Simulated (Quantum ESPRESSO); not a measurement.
# BeSe: valence-band photoemission, part 2 of 7

What would valence photoemission of BeSe look like, and what sets its shape?

Quantum ESPRESSO 7.5; DFT, LDA, plane waves, ultrasoft GBRV pseudopotentials, scalar-relativistic.

So far. Step 2 (The base run: self-consistent run): At this level the gap is 2.37 eV on the k-mesh of the self-consistent run, which can miss the band edges.

The database entry behind the starting cell differs from later determinations by our own check (about 1.3 % short), so it need not match the best structure at ambient conditions.

## 3. The base run: levels for the DOS

The levels for the density of states are solved on the fixed potential, without another SCF cycle.

The input, nscf.in:

```
&control
  calculation = 'nscf'
  prefix = 'pes'
  outdir = './tmp'
  pseudo_dir = './pp'
  verbosity = 'high'
/
&system
  ibrav = 0
  nat = 2
  ntyp = 2
  ecutwfc = 40.0
  ecutrho = 200.0
  occupations = 'smearing'
  nbnd = 13
  smearing = 'fd'
  degauss = 0.00147
/
&electrons
  conv_thr = 1.2e-08
  mixing_beta = 0.5
  electron_maxstep = 120
  diago_full_acc = .true.
/
ATOMIC_SPECIES
Se 78.9710 se_lda_v1.uspp.F.UPF
Be 9.0122 be_lda_v1.4.uspp.F.UPF
CELL_PARAMETERS angstrom
 0.000000000 2.535000000 2.535000000
 2.535000000 0.000000000 2.535000000
 2.535000000 2.535000000 0.000000000
ATOMIC_POSITIONS crystal
Se 0.750000000 0.750000000 0.750000000
Be 0.000000000 0.000000000 0.000000000
K_POINTS automatic
14 14 14 0 0 0
```

Started as:

```
$ OMP_NUM_THREADS=1 mpirun -n 4 pw.x -nk 4 -in nscf.in > nscf.out
```

The program printed:

```text
[banner, memory and clock lines left out]
Program PWSCF v.7.5 starts

          URL

     Atomic positions and unit cell read from directory:
     ./tmp/pes.save/

     Message from routine setup:
     using ibrav=0 with symmetry is DISCOURAGED, use correct ibrav instead

     G-vector sticks info

     bravais-lattice index     =            0
     lattice parameter (alat)  =       6.7747  a.u.
     unit-cell volume          =     219.8672 (a.u.)^3
     number of atoms/cell      =            2
     number of atomic types    =            2
     number of electrons       =        10.00
     number of Kohn-Sham states=           13
     kinetic-energy cutoff     =      40.0000  Ry
     charge density cutoff     =     200.0000  Ry
     Exchange-correlation=  SLA  PZ   NOGX NOGC
                           (   1   1   0   0   0   0   0)

     celldm(1)=   6.774727  celldm(2)=   0.000000  celldm(3)=   0.000000
     celldm(4)=   0.000000  celldm(5)=   0.000000  celldm(6)=   0.000000

     crystal axes: (cart. coord. in units of alat)
               a(1) = (   0.000000   0.707107   0.707107 )
               a(2) = (   0.707107   0.000000   0.707107 )
               a(3) = (   0.707107   0.707107   0.000000 )

     reciprocal axes: (cart. coord. in units 2 pi/alat)
               b(1) = ( -0.707107  0.707107  0.707107 )
               b(2) = (  0.707107 -0.707107  0.707107 )
               b(3) = (  0.707107  0.707107 -0.707107 )

     PseudoPot. # 1 for Se read from file:
     ./pp/se_lda_v1.uspp.F.UPF
     Pseudo is Ultrasoft + core correction, Zval =  6.0
     Generated by new atomic code, or converted to UPF format
     Using radial grid of  877 points,  6 beta functions with:
                l(1) =   0
                l(2) =   0
                l(3) =   1
                l(4) =   1
                l(5) =   2
                l(6) =   2
     Q(r) pseudized with  8 coefficients,  rinner =    1.300   1.300   1.300
                                                       1.300   1.300

     PseudoPot. # 2 for Be read from file:
     ./pp/be_lda_v1.4.uspp.F.UPF
     Pseudo is Ultrasoft, Zval =  4.0
     Generated by new atomic code, or converted to UPF format
     Using radial grid of  769 points,  6 beta functions with:
                l(1) =   0
                l(2) =   0
                l(3) =   0
                l(4) =   1
                l(5) =   1
                l(6) =   2
     Q(r) pseudized with 10 coefficients,  rinner =    1.000   1.000   1.000
                                                       1.000   1.000

     atomic species   valence    mass     pseudopotential
     Se                6.00    78.97100     Se( 1.00)
     Be                4.00     9.01220     Be( 1.00)

     24 Sym. Ops. (no inversion) found

                                    s                        frac. trans.

      isym =  1     identity

 cryst.   s( 1) = (     1          0          0      )
                  (     0          1          0      )
                  (     0          0          1      )

 cart.    s( 1) = (  1.0000000 -0.0000000  0.0000000 )
                  ( -0.0000000  1.0000000  0.0000000 )
                  ( -0.0000000  0.0000000  1.0000000 )

      isym =  2     180 deg rotation - cart. axis [0,0,1]

 cryst.   s( 2) = (     0          1         -1      )
                  (     1          0         -1      )
                  (     0          0         -1      )

 cart.    s( 2) = ( -1.0000000  0.0000000  0.0000000 )
                  (  0.0000000 -1.0000000  0.0000000 )
                  (  0.0000000 -0.0000000  1.0000000 )

      isym =  3     180 deg rotation - cart. axis [0,1,0]

 cryst.   s( 3) = (     0         -1          1      )
                  (     0         -1          0      )
                  (     1         -1          0      )

 cart.    s( 3) = ( -1.0000000 -0.0000000 -0.0000000 )
                  (  0.0000000  1.0000000 -0.0000000 )
                  (  0.0000000  0.0000000 -1.0000000 )

      isym =  4     180 deg rotation - cart. axis [1,0,0]

 cryst.   s( 4) = (    -1          0          0      )
                  (    -1          0          1      )
                  (    -1          1          0      )

 cart.    s( 4) = (  1.0000000  0.0000000 -0.0000000 )
                  ( -0.0000000 -1.0000000 -0.0000000 )
                  ( -0.0000000 -0.0000000 -1.0000000 )

      isym =  5     120 deg rotation - cart. axis [-1,-1,-1]

 cryst.   s( 5) = (     0          0          1      )
[...]
cart.    s( 5) = (  0.0000000  1.0000000 -0.0000000 )
[...]
isym =  6     120 deg rotation - cart. axis [-1,1,1]

 cryst.   s( 6) = (     1         -1          0      )
[...]
cart.    s( 6) = ( -0.0000000 -1.0000000 -0.0000000 )
[...]
isym =  7     120 deg rotation - cart. axis [1,1,-1]

 cryst.   s( 7) = (    -1          1          0      )
[...]
cart.    s( 7) = ( -0.0000000  1.0000000  0.0000000 )
[...]
isym =  8     120 deg rotation - cart. axis [1,-1,1]

 cryst.   s( 8) = (     0          0         -1      )
[...]
cart.    s( 8) = (  0.0000000 -1.0000000  0.0000000 )
[...]
isym =  9     120 deg rotation - cart. axis [1,1,1]

 cryst.   s( 9) = (     0          1          0      )
[...]
cart.    s( 9) = ( -0.0000000  0.0000000  1.0000000 )
[...]
isym = 10     120 deg rotation - cart. axis [-1,1,-1]

 cryst.   s(10) = (    -1          0          1      )
[...]
cart.    s(10) = (  0.0000000 -0.0000000  1.0000000 )
[...]
isym = 11     120 deg rotation - cart. axis [1,-1,-1]

 cryst.   s(11) = (     1          0         -1      )
[...]
cart.    s(11) = (  0.0000000  0.0000000 -1.0000000 )
[...]
isym = 12     120 deg rotation - cart. axis [-1,-1,1]

 cryst.   s(12) = (     0         -1          0      )
[...]
cart.    s(12) = ( -0.0000000 -0.0000000 -1.0000000 )
[...]
isym = 13     inv. 180 deg rotation - cart. axis [1,1,0]

 cryst.   s(13) = (     1          0         -1      )
[...]
cart.    s(13) = (  0.0000000 -1.0000000  0.0000000 )
[...]
isym = 14     inv. 180 deg rotation - cart. axis [1,-1,0]

 cryst.   s(14) = (     0          1          0      )
[...]
cart.    s(14) = ( -0.0000000  1.0000000  0.0000000 )
[...]
isym = 15     inv.  90 deg rotation - cart. axis [0,0,-1]

[...]
-92.1624  -7.3403   0.5805   4.7168   4.7168  10.1487  11.6800  11.6800
    15.3560  18.0627  18.1030  18.1030  21.4706

     occupation numbers
     1.0000   1.0000   1.0000   1.0000   1.0000   0.0000   0.0000   0.0000
     0.0000   0.0000   0.0000   0.0000   0.0000

          k = 0.3030 0.3030-0.3030 (   938 PWs)   bands (ev):

   -92.1624  -7.0847  -0.0742   4.5944   4.5944  10.1200  11.6354  11.6354
    15.5627  18.8009  19.3028  19.3028  21.2262

     occupation numbers
     1.0000   1.0000   1.0000   1.0000   1.0000   0.0000   0.0000   0.0000
     0.0000   0.0000   0.0000   0.0000   0.0000

          k =-0.3536-0.3536 0.3536 (   960 PWs)   bands (ev):

   -92.1627  -6.9847  -0.3086   4.5527   4.5527  10.1097  11.6100  11.6100
    15.5948  19.3131  20.2073  20.2073  20.8561

     occupation numbers
     1.0000   1.0000   1.0000   1.0000   1.0000   0.0000   0.0000   0.0000
     0.0000   0.0000   0.0000   0.0000   0.0000

          k = 0.1010-0.0000 0.0000 (   933 PWs)   bands (ev):

[...]
occupation numbers
[...]
k = 0.1515 0.0505-0.0505 (   932 PWs)   bands (ev):

[...]
occupation numbers
[...]
k = 0.2020 0.1010-0.1010 (   933 PWs)   bands (ev):

[...]
occupation numbers
[...]
k = 0.2525 0.1515-0.1515 (   938 PWs)   bands (ev):

[...]
occupation numbers
[...]
k = 0.3030 0.2020-0.2020 (   936 PWs)   bands (ev):

[...]
occupation numbers
[...]
k = 0.3536 0.2525-0.2525 (   934 PWs)   bands (ev):

[...]
occupation numbers
[...]
k =-0.3030-0.4041 0.4041 (   940 PWs)   bands (ev):

[...]
occupation numbers
[...]
k =-0.2525-0.3536 0.3536 (   940 PWs)   bands (ev):

[...]
occupation numbers
[...]
k =-0.2020-0.3030 0.3030 (   934 PWs)   bands (ev):

[...]
k =-0.1515-0.2525 0.2525 (   940 PWs)   bands (ev):

[...]
k =-0.1010-0.2020 0.2020 (   935 PWs)   bands (ev):

[...]
k =-0.0505-0.1515 0.1515 (   924 PWs)   bands (ev):

[...]
k = 0.0000-0.1010 0.1010 (   933 PWs)   bands (ev):

[...]
k = 0.2020-0.0000 0.0000 (   937 PWs)   bands (ev):

[...]
k = 0.2525 0.0505-0.0505 (   940 PWs)   bands (ev):

[...]
k = 0.3030 0.1010-0.1010 (   941 PWs)   bands (ev):

[...]
k = 0.3536 0.1515-0.1515 (   940 PWs)   bands (ev):

[...]
k = 0.4041 0.2020-0.2020 (   935 PWs)   bands (ev):

[...]
k =-0.2525-0.4546 0.4546 (   936 PWs)   bands (ev):

[...]
k =-0.2020-0.4041 0.4041 (   940 PWs)   bands (ev):

[...]
k =-0.1515-0.3536 0.3536 (   935 PWs)   bands (ev):

[...]
k =-0.1010-0.3030 0.3030 (   942 PWs)   bands (ev):

[...]
k =-0.0505-0.2525 0.2525 (   936 PWs)   bands (ev):

[...]
k =-0.0000-0.2020 0.2020 (   933 PWs)   bands (ev):

[...]
k = 0.3030-0.0000 0.0000 (   934 PWs)   bands (ev):

[...]
k = 0.3536 0.0505-0.0505 (   940 PWs)   bands (ev):

[...]
k =-0.2020-0.5051 0.5051 (   938 PWs)   bands (ev):

[...]
k =-0.1515-0.4546 0.4546 (   940 PWs)   bands (ev):

[...]
k =-0.1010-0.4041 0.4041 (   938 PWs)   bands (ev):

[...]
k = 0.4041-0.0000 0.0000 (   942 PWs)   bands (ev):

[...]
k = 0.0000-0.4041 0.4041 (   945 PWs)   bands (ev):

[...]
k = 0.5556 0.0505-0.0505 (   947 PWs)   bands (ev):

[...]
k = 0.0000-0.5051 0.5051 (   941 PWs)   bands (ev):

[...]
k = 0.6061-0.0000 0.0000 (   950 PWs)   bands (ev):

[...]
k =-0.7071 0.0000 0.0000 (   950 PWs)   bands (ev):

[...]
k = 0.2020 0.1010 0.0000 (   931 PWs)   bands (ev):

[...]
k = 0.2525 0.1515-0.0505 (   937 PWs)   bands (ev):

[...]
k = 0.3030 0.2020-0.1010 (   943 PWs)   bands (ev):

[...]
k = 0.3536 0.2525-0.1515 (   939 PWs)   bands (ev):

[...]
k = 0.3030 0.1010 0.0000 (   942 PWs)   bands (ev):

[...]
k = 0.3536 0.1515-0.0505 (   942 PWs)   bands (ev):

[...]
k = 0.4041 0.2020-0.1010 (   942 PWs)   bands (ev):

[...]
k = 0.4041 0.1010-0.0000 (   942 PWs)   bands (ev):

[...]
k = 0.4546 0.1515-0.0505 (   937 PWs)   bands (ev):

[...]
k = 0.5051 0.1010 0.0000 (   942 PWs)   bands (ev):

[...]
k = 0.0000-0.4041 0.5051 (   942 PWs)   bands (ev):

[...]
k = 0.0000-0.5051 0.6061 (   942 PWs)   bands (ev):

[...]
k =-0.7071 0.1010 0.0000 (   950 PWs)   bands (ev):

[...]
k = 0.4041 0.2020 0.0000 (   935 PWs)   bands (ev):

[...]
k =-0.1515-0.4546 0.6566 (   936 PWs)   bands (ev):

[...]
k =-0.1010-0.4041 0.6061 (   939 PWs)   bands (ev):

[...]
k =-0.0505-0.3536 0.5556 (   938 PWs)   bands (ev):

[...]
k =-0.0000-0.3030 0.5051 (   941 PWs)   bands (ev):

[...]
occupation numbers
[...]
k =-0.1010-0.5051 0.7071 (   950 PWs)   bands (ev):

[...]
occupation numbers
[...]
k =-0.0505-0.4546 0.6566 (   945 PWs)   bands (ev):

[...]
occupation numbers
[...]
k = 0.0000-0.4041 0.6061 (   936 PWs)   bands (ev):

[...]
occupation numbers
[...]
k =-0.7071 0.2020-0.0000 (   950 PWs)   bands (ev):

   -92.1625  -6.4679   0.7191   2.2331   2.4009   9.6796  11.1863  15.3524
    16.0377  19.4942  19.6244  22.0019  22.8419

     occupation numbers
     1.0000   1.0000   1.0000   1.0000   1.0000   0.0000   0.0000   0.0000
     0.0000   0.0000   0.0000   0.0000   0.0000

          k =-0.1010-0.4041 0.7071 (   937 PWs)   bands (ev):

   -92.1623  -6.5314   0.9327   1.7720   2.6223  11.3272  12.2662  13.0776
    15.2942  17.8262  19.9156  21.8304  23.3576

     occupation numbers
     1.0000   1.0000   1.0000   1.0000   1.0000   0.0000   0.0000   0.0000
     0.0000   0.0000   0.0000   0.0000   0.0000

          k =-0.0505-0.3536 0.6566 (   938 PWs)   bands (ev):

   -92.1623  -6.4819   1.0450   1.5873   2.4528  11.6301  12.3753  13.5674
    14.1799  18.2006  20.1842  21.6158  23.2442

     occupation numbers
     1.0000   1.0000   1.0000   1.0000   1.0000   0.0000   0.0000   0.0000
     0.0000   0.0000   0.0000   0.0000   0.0000

          k =-0.7071 0.3030-0.0000 (   942 PWs)   bands (ev):

   -92.1624  -6.4536   1.0546   1.7411   2.1857  11.2320  12.5174  13.4313
    14.4630  19.3320  19.5154  22.0584  22.8868

     occupation numbers
     1.0000   1.0000   1.0000   1.0000   1.0000   0.0000   0.0000   0.0000
     0.0000   0.0000   0.0000   0.0000   0.0000

     the Fermi energy is     6.5403 ev
     (compare with:     6.5978 eV, computed in scf)

     XML data file, pseudopotentials, collected wavefunctions

                                        0.00s GPU  (    1578 calls)
```

Wall time 9.3 s (4 MPI ranks of Arm Neoverse V2, shared host); 37 s of CPU time.

This step gave:

```
Fermi energy : 6.540 eV
```

[end of part 2 of 7]

[Logs are printed without paths, hosts, clocks, repeated set-up lines and the standing remarks that a program may print on its own settings, such as how far it seeks lower states.]

[Hosts, paths, dates, database ids (printed as entryN), source tags and the programs' standing remarks are cut or masked in the printed files.]

[Maps of the electrostatic potential energy from the unnamed code leave out the sawtooth potential of an applied field or a dipole correction, so their vacuum need not be flat; work functions include it.]

[Peak lists hold at most the 14 tallest peaks of each spectrum; further lines can be left out.]
